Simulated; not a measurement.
# Preparing LiBeBO3 (P-1) as a host crystal, part 2 of 4

Before any defect goes in: LiBeBO3 (P-1) at rest, and how it screens a charge.

Plane-wave PAW DFT, PBEsol; relaxation of the host's cell and atoms; PAW set soft_1 (the session's first sound run).

So far: Starting point; Host cell relaxation.

## Step 3: Dielectric tensors of the host

The response to a uniform electric field gives the electronic dielectric tensor.

This step: plane-wave PAW DFPT, PBEsol; dielectric tensors, Born charges and zone-centre modes of the host; PAW set soft_1.

eps/input.yaml

```yaml
crystal:
  lattice:
    - [4.6166804525, -0.0027601399, 0.0035763923]
    - [2.2582643997, 4.0928816265, -0.026123995]
    - [1.7910878136, 1.527510628, 5.3566230269]
  atoms:
    - { symbol: Li, position: [0.7432024804, 0.1300283407, 0.6627807204] }
    - { symbol: Li, position: [0.2567975196, 0.8699716593, 0.3372192796] }
    - { symbol: Be, position: [0.3570861289, 0.7273076179, 0.844051178] }
    - { symbol: Be, position: [0.6429138711, 0.2726923821, 0.155948822] }
    - { symbol: B, position: [0.0697097979, 0.4031234617, 0.7694927322] }
    - { symbol: B, position: [0.9302902021, 0.5968765383, 0.2305072678] }
    - { symbol: O, position: [0.3300569167, 0.0993402347, 0.7604547531] }
    - { symbol: O, position: [0.6699430833, 0.9006597653, 0.2395452469] }
    - { symbol: O, position: [0.1231853979, 0.6909226219, 0.7078896063] }
    - { symbol: O, position: [0.8768146021, 0.3090773781, 0.2921103937] }
    - { symbol: O, position: [0.742162756, 0.4232166775, 0.8396137456] }
    - { symbol: O, position: [0.257837244, 0.5767833225, 0.1603862544] }
basis:
  ecutwfc: 420
hamiltonian:
  xc: pbesol
  pseudopotentials: { kind: paw, paw: { folder: soft_1 }, xc_functional: pbe }
kpoints:
  mp_grid: { grid: [6, 6, 5] }
scf:
  occupations: { method: fixed }
  max_iter: 100
phonons:
  method: dfpt
  dielectric: true
  rigid_motions: translations
```

Started as:

```console
$ dft run input.yaml --threads 4 --pin off --max-ram 7536MiB --backend cpu --events-out ev --progress --plain --runs-dir out
```

Numbers of over 12 decimals in the logs are rounded to 6 here.

The program printed:

```text
[...]
Crystal: 12 atoms, lattice volume = 101.420 Å³
Basis set: ecut = 420 eV, 1979 PW (Γ), exchange–correlation on 64×64×80 points (8 copies of the dense FFT grid, shifted against one another)
Bands: 38, of which v1, the nominal top of the filled ones, is band 26 counted from 1 (25 counted from 0)
Symmetry: 2 space group operations
k-points: 92 of 180 (irreducible under 1 space group operation, time reversal used)
[...]
SCF iter   1: F=—  HF=-4275.403016 eV  |F-HF|=—  |Δ(HF+E_count)|=         —  Δρ=1.09e-1  dr2=1.14e1  ethr=3.10e-3  ⟨swp⟩=5.0  Hψ=13448  notcnv=0  defer=901
[...]
SCF iter  11: F=-4272.374444 eV  HF=-4272.374444 eV  |F-HF|=4.73e-11  |Δ(HF+E_count)|=   2.62e-9  Δρ=2.69e-7  dr2=6.78e-11  ethr=1.00e-12  ⟨swp⟩=14.1  Hψ=25192  notcnv=0
SCF 1 converged in 11 iterations: F = -4272.374444 eV  dr2 = 6.78e-11
[...]
NSCF: frozen V_eff on 4 k-points
DFPT response loops at Γ: preconditioner auto → none (the input reference at scf.mixing.eps_inf says where Resta's filter doesn't serve); β = 0.50; Broyden in place of MSR1
SCF converged after 11 iterations
Free energy (F): -4272.374444 eV
[...]
Internal energy: -4272.374444 eV  (E = F + TS)
E sigma→0 (E₀):  -4272.374444 eV
Fermi energy:    3.282579 eV
[...]
--- Band table (eV; the first three rows and the last of 92) ---
[...]
[... further k-points left out ...]
--- Phonons (Γ-DFPT): 18 representative perturbations + reference, on 92 of 180 k-points (Σ response iterations 68) ---
  k mesh reduced under 1 symmetry operation, with k and −k counted as one. Each operation leaves every solved perturbation unchanged. A smaller set is not considered because the run solves the response to a homogeneous field
  ASR residual: 1.738e-4 → 0.000e0 eV/Å²; symmetrization residual: 1.037e-6 eV/Å²
  ASR residual per site (eV/Å²): 4.77e-5 4.77e-5 1.72e-4 1.72e-4 6.53e-5 6.53e-5 9.12e-5 9.12e-5 1.74e-4 1.74e-4 3.05e-5 3.05e-5
  Γ frequencies (cm⁻¹): 0.00 0.00 0.00 143.06 176.56 202.21 251.90 260.29 341.18 344.99 354.28 387.83 408.59 415.97 438.66 474.92 509.55 517.34 533.57 577.50 588.05 601.86 629.80 664.27 688.70 736.79 755.61 761.32 830.09 857.66 960.70 989.15 1215.31 1220.77 [...]
  ε∞ (high-frequency dielectric tensor):
        2.817494    -0.011233    -0.078029
       -0.011233     2.876409    -0.012825
       -0.078029    -0.012825     2.611255
  ε⁰ (static dielectric tensor: ions relaxed, cell fixed):
        5.737081    -0.088421     0.006283
       -0.088421     5.744544     0.039976
        0.006283     0.039976     6.811427
  ε⁰ − ε∞ (ionic part):
        2.919587    -0.077189     0.084311
       -0.077189     2.868135     0.052801
        0.084311     0.052801     4.200171
  softest optical mode at Γ: 143.06 cm⁻¹; the repairs (sum rule, projections) moved no ω² at Γ by more than (2.64 cm⁻¹)²
  Born effective charges Z* (e; rows j = field, columns β = displacement):
    site 0:
         1.03999    0.00816   -0.01387
        -0.04234    1.04143   -0.02272
         0.00214   -0.00440    1.07359
    site 1:
         1.03999    0.00816   -0.01387
        -0.04234    1.04143   -0.02272
         0.00214   -0.00440    1.07359
    site 2:
         1.94328   -0.15122   -0.00602
         0.20074    1.99991   -0.10173
         0.01441   -0.10969    1.67457
    site 3:
         1.94328   -0.15122   -0.00602
         0.20074    1.99991   -0.10173
         0.01441   -0.10969    1.67457
    site 4:
         2.48659    0.13852   -0.52912
        -0.10671    2.68265   -0.07390
        -0.50173   -0.05649    1.03821
    site 5:
         2.48659    0.13852   -0.52912
        -0.10671    2.68265   -0.07390
        -0.50173   -0.05649    1.03821
    site 6:
        -1.39047    0.15719    0.12677
         0.16758   -2.48685    0.13797
         0.15349    0.07541   -1.02353
    site 7:
        -1.39047    0.15719    0.12677
         0.16758   -2.48685    0.13797
         0.15349    0.07541   -1.02353
    site 8:
        -1.83955   -0.52305    0.03679
        -0.56582   -1.84783    0.15104
         0.01629    0.13659   -1.32523
    site 9:
        -1.83955   -0.52305    0.03679
        -0.56582   -1.84783    0.15104
         0.01629    0.13659   -1.32523
    site 10:
        -2.23985    0.37041    0.38545
[...]
site 11:
[...]
Z* charge neutrality: 3.505e-5 e pre-enforcement
  k-mesh period / interband length: 29.3 Å / 1.10 Å = 26.60 at k = (0.0000, 0.0000, 0.0000), direct gap 6.273 eV — 14 or more, which is no proof of convergence
  optical modes at Γ without the LO–TO term, one row a degenerate level:
      ω (cm⁻¹)  modes    IR ((D/Å)²/amu)
[...]
optical modes at Γ + LO–TO along q̂ = [1.0000, 0.0000, 0.0000]:
      ω (cm⁻¹)  modes    IR ((D/Å)²/amu)
[...]
optical modes at Γ + LO–TO along q̂ = [0.0000, 1.0000, 0.0000]:
      ω (cm⁻¹)  modes    IR ((D/Å)²/amu)
[...]
optical modes at Γ + LO–TO along q̂ = [0.0000, 0.0000, 1.0000]:
      ω (cm⁻¹)  modes    IR ((D/Å)²/amu)
[...]
736.79      1             0.0000
        742.19      1            18.2987
        761.32      1             0.0000
        825.38      1            31.3689
        835.97      1            24.9026
        857.66      1             0.0000
        974.19      1             9.3462
        989.15      1             0.0000
       1220.77      1             0.0000
       1227.62      1            43.5853
       1318.79      1            52.0147
       1321.01      1             0.0000
```

The job ended after 3.9 min (4 threads of Arm Neoverse V1, shared host; peak memory 1.6 GiB).

Reading the cycles: dr2 is the Hartree energy of the density residual (eV), the measure of convergence; HF is the Harris–Foulkes estimate of the energy, which meets the free energy F at convergence.

Electronic dielectric tensor:

```
 2.82 -0.01 -0.08
-0.01  2.88 -0.01
-0.08 -0.01  2.61
```

Static dielectric tensor:

```
 5.74 -0.09  0.01
-0.09  5.74  0.04
 0.01  0.04  6.81
```

The principal values of the electronic dielectric tensor are 2.58, 2.84 and 2.88. The principal values of the static dielectric tensor are 5.65, 5.83 and 6.81.

## Step 4: Primitive cell on a dense mesh

A dense mesh gives the host's converged energy, against which the supercell's sampling is tested.

This step: plane-wave PAW DFT, PBEsol; single point of the host's primitive cell on a dense mesh; PAW set soft_1.

dense/input.yaml, as its differences from eps/input.yaml of step 3:

```diff
@@ -20,2 +20,3 @@
   ecutwfc: 420
+  xc_grid: 2
 hamiltonian:
@@ -24,9 +25,5 @@
 kpoints:
-  mp_grid: { grid: [6, 6, 5] }
+  mp_grid: { grid: [7, 7, 5] }
 scf:
-  occupations: { method: fixed }
-  max_iter: 100
-phonons:
-  method: dfpt
-  dielectric: true
-  rigid_motions: translations
+  occupations: { method: fermi_dirac, width: 0.01 }
+  max_iter: 80
```

The program printed:

```text
[...]
Crystal: 12 atoms, lattice volume = 101.420 Å³
Basis set: ecut = 420 eV, 1979 PW (Γ), exchange–correlation on 64×64×80 points (8 copies of the dense FFT grid, shifted against one another)
Bands: 38, of which v1, the nominal top of the filled ones, is band 26 counted from 1 (25 counted from 0)
Symmetry: 2 space group operations
[...]
k-points: 123 of 245
[...]
SCF iter   1: F=—  HF=-4275.403016 eV  |F-HF|=—  |Δ(HF+E_count)|=         —  Δρ=1.09e-1  dr2=1.14e1  ethr=3.10e-3  ⟨swp⟩=6.2  Hψ=22352  notcnv=0  defer=104
[...]
SCF iter   9: F=-4272.374435 eV  HF=-4272.374435 eV  |F-HF|=4.15e-8  |Δ(HF+E_count)|=   9.89e-8  Δρ=7.37e-6  dr2=5.40e-8  ethr=1.95e-10  ⟨swp⟩=2.0  Hψ=10978  notcnv=0
SCF 1 converged in 9 iterations: F = -4272.374435 eV  dr2 = 5.40e-8
[...]
SCF converged after 9 iterations
Free energy (F): -4272.374435 eV
[...]
Internal energy: -4272.374435 eV  (E = F + TS)
E sigma→0 (E₀):  -4272.374435 eV
Fermi energy:    6.360058 eV
[...]
```

Elapsed: 7 s, on 4 threads; peak memory 0.62 GiB; 27 s of CPU time.

## Step 5: Self-consistent run

This step: plane-wave PAW DFT, PBEsol; single point of the defect-free supercell, a test of its k-points; PAW set soft_1.

System of this step: LiBeBO3 (P-1). The cell holds 96 atoms: 16 Li, 16 Be, 16 B and 48 O. Cell: a = 9.233 Å, b = 9.349 Å, c = 11.702 Å, α = 68.2°, β = 72.1°, γ = 61.1°.

pristine.sampling/input.yaml

```yaml
crystal:
  lattice:
    - [9.2333609051, -0.0055202797, 0.0071527846]
    - [4.5165287994, 8.185763253, -0.05224799]
    - [3.5821756271, 3.055021256, 10.7132460539]
  atoms:
    - { symbol: Li, position: [0.3716012402, 0.0650141704, 0.3313903602] }
    - { symbol: Li, position: [0.1283987598, 0.4349858296, 0.1686096398] }
    - { symbol: Be, position: [0.1785430644, 0.363653809, 0.422025589] }
    - { symbol: Be, position: [0.3214569356, 0.136346191, 0.077974411] }
    - { symbol: B, position: [0.034854899, 0.2015617308, 0.3847463661] }
    - { symbol: B, position: [0.465145101, 0.2984382692, 0.1152536339] }
    - { symbol: O, position: [0.1650284584, 0.0496701174, 0.3802273766] }
    - { symbol: O, position: [0.3349715416, 0.4503298826, 0.1197726234] }
    - { symbol: O, position: [0.061592699, 0.345461311, 0.3539448032] }
    - { symbol: O, position: [0.438407301, 0.154538689, 0.1460551969] }
    - { symbol: O, position: [0.371081378, 0.2116083388, 0.4198068728] }
    - { symbol: O, position: [0.128918622, 0.2883916612, 0.0801931272] }
    - { symbol: Li, position: [0.3716012402, 0.0650141704, 0.8313903602] }
    - { symbol: Li, position: [0.1283987598, 0.4349858296, 0.6686096398] }
    - { symbol: Be, position: [0.1785430644, 0.363653809, 0.922025589] }
    - { symbol: Be, position: [0.3214569356, 0.136346191, 0.577974411] }
    - { symbol: B, position: [0.034854899, 0.2015617308, 0.8847463661] }
    - { symbol: B, position: [0.465145101, 0.2984382692, 0.6152536339] }
    - { symbol: O, position: [0.1650284584, 0.0496701174, 0.8802273766] }
    - { symbol: O, position: [0.3349715416, 0.4503298826, 0.6197726235] }
    - { symbol: O, position: [0.061592699, 0.345461311, 0.8539448032] }
    - { symbol: O, position: [0.438407301, 0.154538689, 0.6460551968] }
    - { symbol: O, position: [0.371081378, 0.2116083388, 0.9198068728] }
    - { symbol: O, position: [0.128918622, 0.2883916612, 0.5801931272] }
    - { symbol: Li, position: [0.3716012402, 0.5650141704, 0.3313903602] }
    - { symbol: Li, position: [0.1283987598, 0.9349858296, 0.1686096398] }
    - { symbol: Be, position: [0.1785430644, 0.863653809, 0.422025589] }
    - { symbol: Be, position: [0.3214569356, 0.636346191, 0.077974411] }
    - { symbol: B, position: [0.034854899, 0.7015617308, 0.3847463661] }
    - { symbol: B, position: [0.465145101, 0.7984382692, 0.1152536339] }
[... 60 atom lines left out ...]
    - { symbol: O, position: [0.6650284584, 0.5496701174, 0.8802273766] }
    - { symbol: O, position: [0.8349715416, 0.9503298826, 0.6197726235] }
    - { symbol: O, position: [0.561592699, 0.845461311, 0.8539448032] }
    - { symbol: O, position: [0.938407301, 0.654538689, 0.6460551968] }
    - { symbol: O, position: [0.871081378, 0.7116083388, 0.9198068728] }
    - { symbol: O, position: [0.628918622, 0.7883916612, 0.5801931272] }
basis:
  ecutwfc: 420
  xc_grid: 2
hamiltonian:
  xc: pbesol
  pseudopotentials: { kind: paw, paw: { folder: soft_1 }, xc_functional: pbe }
kpoints:
  mp_grid: { grid: [1, 1, 1], shift: [0.25, 0.25, 0.25] }
scf:
  occupations: { method: fermi_dirac, width: 0.01 }
  max_iter: 80
```

The program printed:

```text
[...]
Crystal: 96 atoms, lattice volume = 811.361 Å³
Basis set: ecut = 420 eV, 15875 PW (Γ), exchange–correlation on 128×128×160 points (8 copies of the dense FFT grid, shifted against one another)
Bands: 304, of which v1, the nominal top of the filled ones, is band 208 counted from 1 (207 counted from 0)
Symmetry: 16 space group operations
[...]
k-points: 1
[...]
SCF iter   1: F=—  HF=-34203.203735 eV  |F-HF|=—  |Δ(HF+E_count)|=         —  Δρ=1.09e-1  dr2=9.08e1  ethr=3.10e-3  ⟨swp⟩=6.0  Hψ=1344  notcnv=0  defer=33
[...]
SCF iter   9: F=-34178.958001 eV  HF=-34178.958000 eV  |F-HF|=4.44e-7  |Δ(HF+E_count)|=   6.72e-7  Δρ=8.12e-6  dr2=5.33e-7  ethr=1.95e-10  ⟨swp⟩=2.0  Hψ=791  notcnv=0
SCF 1 converged in 9 iterations: F = -34178.958001 eV  dr2 = 5.33e-7
[...]
SCF converged after 9 iterations
Free energy (F): -34178.958001 eV
[...]
Internal energy: -34178.958001 eV  (E = F + TS)
E sigma→0 (E₀):  -34178.958001 eV
Fermi energy:    6.436131 eV
[...]
```

The job ended after 5.9 s (4 threads; peak memory 1.5 GiB; 22 s of CPU time).

This step gave:

* energy over dense mesh: 3.90e-4 eV/atom

(Continued in part 3 of 4.)

[Logs are printed without paths, hosts, clocks, repeated set-up lines and the standing remarks that a program may print on its own settings, such as how far it seeks lower states.]

[Hosts, paths, dates, database ids (printed as entryN), source tags and the programs' standing remarks are cut or masked in the printed files.]

[Runs of the host that timed out are not shown.]

[For some hosts the program warned that the k-mesh of the response run may be too coarse for force constants and the static dielectric constant; such warnings are not always shown.]
